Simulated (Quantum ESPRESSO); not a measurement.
## CrClO: exchange couplings by hand from total energies

Aim: get Heisenberg couplings of CrClO from the energies of collinear orders, with pencil and paper, and test them on an order left out of the fit.

Program: Quantum ESPRESSO 7.5. Level of theory: PBE with U = 3.5 eV on Cr d (ortho-atomic projectors); plane waves with GBRV 1.5 PBE potentials, no spin-orbit coupling. Results are calculated unless marked as measured.

## Step 1: Starting point

The structure is orthorhombic, space group Pmmn (No. 59). The conventional cell has a = 3.190 Å, b = 3.867 Å, c = 7.952 Å, α = 90.00°, β = 90.00°, γ = 90.00°. Nearest to Cr lie 4 O at 1.98 to 2.03 Å and 2 Cl at 2.32 Å. Nearest to Cl lie 2 Cr at 2.32 Å. O has 4 Cr at 1.98 to 2.03 Å nearest. Farther neighbours and most contacts between anions are not listed.

The cell comes from Materials Project 2023-11-01, a database of computed structures, and need not be the stable phase.

## Step 2: The parallel order

All energies count from this run.

pw.in

```
&CONTROL
  calculation = 'scf'
  prefix = 'pwscf'
  outdir = './tmp'
  pseudo_dir = './pseudo'
  disk_io = 'nowf'
/
&SYSTEM
  ibrav = 0
  celldm(1) = 8
  nat = 6
  ntyp = 3
  ecutwfc = 40
  ecutrho = 280
  nbnd = 40
  occupations = 'smearing'
  smearing = 'fd'
  degauss = 0.00367493
  nspin = 2
  starting_magnetization(1) = 0.2143
  starting_magnetization(2) = 0
  starting_magnetization(3) = 0
/
&ELECTRONS
  conv_thr = 1.2d-08
  electron_maxstep = 150
  mixing_beta = 0.3
/
ATOMIC_SPECIES
Cr     51.9961 cr_pbe_v1.5.uspp.F.UPF
Cl     35.4500 cl_pbe_v1.4.uspp.F.UPF
O      15.9990 o_pbe_v1.2.uspp.F.UPF
CELL_PARAMETERS alat
   0.7535461548307    0.0000000000000    0.0000000000000
   0.0000000000000    0.9133425581106    0.0000000000000
   0.0000000000000    0.0000000000000    1.8784965310651
ATOMIC_POSITIONS crystal
Cr      0.0000000000    0.0000000000    0.1060403200
Cr      0.5000000000    0.5000000000    0.8939596800
Cl      0.0000000000    0.5000000000    0.6814219400
Cl      0.5000000000    0.0000000000    0.3185780600
O       0.5000000000    0.0000000000    0.9478179000
O       0.0000000000    0.5000000000    0.0521821000
K_POINTS automatic
8 6 4 0 0 0
HUBBARD {ortho-atomic}
U Cr-3d 3.5000
```

Started as:

```console
$ OMP_NUM_THREADS=1 mpirun -n 4 pw.x -nk 4 -in pw.in > pw.out
```

The log of the run:

```text
Program PWSCF v.7.5 starts
     [... lines left out ...]
     number of atoms/cell      =            6
     [... lines left out ...]
     number of electrons       =        54.00
     number of Kohn-Sham states=           40
     kinetic-energy cutoff     =      40.0000  Ry
     charge density cutoff     =     280.0000  Ry
     scf convergence threshold =      1.2E-08
     [... lines left out ...]
      8 Sym. Ops., with inversion, found ( 4 have fractional translation)
     [... lines left out ...]
     number of k points=    60  Fermi-Dirac smearing, width (Ry)=  0.0037
     [... lines left out ...]
     iteration # 13     ecut=    40.00 Ry     beta= 0.30
     [... lines left out ...]
     Magnetic moment per site  (integrated on atomic sphere of radius R)
     atom   1 (R=0.193)  charge= 10.8765  magn=  2.5120
     atom   2 (R=0.193)  charge= 10.8765  magn=  2.5120
     atom   3 (R=0.226)  charge=  5.0652  magn= -0.0272
     atom   4 (R=0.226)  charge=  5.0652  magn= -0.0272
     atom   5 (R=0.193)  charge=  5.5070  magn= -0.0488
     atom   6 (R=0.193)  charge=  5.5070  magn= -0.0488
     [... lines left out ...]
     Tr[ns(  1)] (up, down, total) =   3.61669  0.54730  4.16399
     [... lines left out ...]
     Tr[ns(  2)] (up, down, total) =   3.61669  0.54730  4.16399
     [... lines left out ...]
     the Fermi energy is     6.8407 ev
!    total energy              =    -482.32060599 Ry
     estimated scf accuracy    <          7.3E-09 Ry
     smearing contrib. (-TS)   =      -0.00000000 Ry
     [... lines left out ...]
     total magnetization       =     6.00 Bohr mag/cell
     absolute magnetization    =     6.47 Bohr mag/cell
     convergence has been achieved in  13 iterations
   JOB DONE.
```

It took 68 s on 4 MPI ranks of Arm Neoverse V2, shared host; peak memory 0.82 GiB.

Spin moment in the atom's sphere by atom:

```tsv
atom	spin moment in the atom's sphere (μB)
Cr1	2.51
Cr2	2.51
Cl3	-0.03
Cl4	-0.03
O5	-0.05
O6	-0.05
```

This step gave:

```yaml
smearing_term_ts: 3.39e-10 eV
magnetization: 6 μB
absolute_magnetization: 6.473 μB
final_state: ferromagnetic
```

## Step 3: The orders used for the fit

The other orders were run with the same settings, on meshes that hold the same points. Free energies are divided by the number of Cr atoms; q is in fractions of the reciprocal vectors of the first run's cell.

```tsv
order	atoms	mesh	free energy (eV)	eV per Cr	largest moment (μB)
F ++	6	8×6×4	-6562.3062	-3281.1531	2.51
AF +-	6	8×6×4	-6562.2815	-3281.1407	2.49
AF q=(1/2,0,0) +-+-	12	4×6×4	-13124.5739	-3281.1435	2.49
```

## Step 4: Counting neighbours

With E = −Σ J e_i·e_j over ordered pairs of unit vectors, turning a neighbour from parallel to opposed costs 2J a Cr atom. So an order lies 2 Σ n J over the parallel one, n being the opposed neighbours in each shell.

```tsv
shell	distance (Å)	neighbours	opposed in AF +-	opposed in AF q=(1/2,0,0) +-+-	opposed in AF q=(0,1/2,0) +-+-
J1	3.02	4	4	2	2
J2	3.19	2	0	2	0
J3	3.87	2	0	0	2
```

Only J1 and J2 are kept.

## Step 5: Solving

```
2 × 4 × J1 = +12.3 meV    (AF +-)
2 × 2 × J1 + 2 × 2 × J2 = +9.6 meV    (AF q=(1/2,0,0) +-+-)
J1 = +1.54 meV
J2 = +0.86 meV
```

## Step 6: The test

The couplings now give the orders that were left out:

```
2 × 2 × (+1.54) = +6.2 meV    (AF q=(0,1/2,0) +-+-)
```

The runs themselves:

```tsv
order	atoms	mesh	free energy (eV)	eV per Cr	largest moment (μB)	over the parallel order (meV)	foretold (meV)
AF q=(0,1/2,0) +-+-	12	8×3×4	-13124.5016	-3281.1254	2.48	+27.7	+6.2
```

## Step 7: What came out

| Quantity | Value |
| --- | --- |
| J1 (Cr–Cr at 3.02 Å) | 1.54 meV |
| J2 (Cr–Cr at 3.19 Å) | 0.86 meV |
| largest miss on the orders left out | 22 meV |

What this shows: The model misses the order left out by 22 meV, 78 % of the largest energy difference, so it fails: these couplings alone don't describe the crystal. The largest moment changes by 1.3 % between the orders. Shells that were dropped are folded into the couplings or show in the miss.

[Logs and program files are shortened in this print: banners, set-up blocks, solver, clock and traceback lines can be left out without a mark of their own.]

[Logs are printed without paths, hosts, clocks, repeated set-up lines and the standing remarks that a program may print on its own settings, such as how far it seeks lower states.]

[Hosts, paths, dates, database ids (printed as entryN), source tags and the programs' standing remarks are cut or masked in the printed files.]

[Where a cell is said to come from a database of computed structures, the database is the Materials Project.]
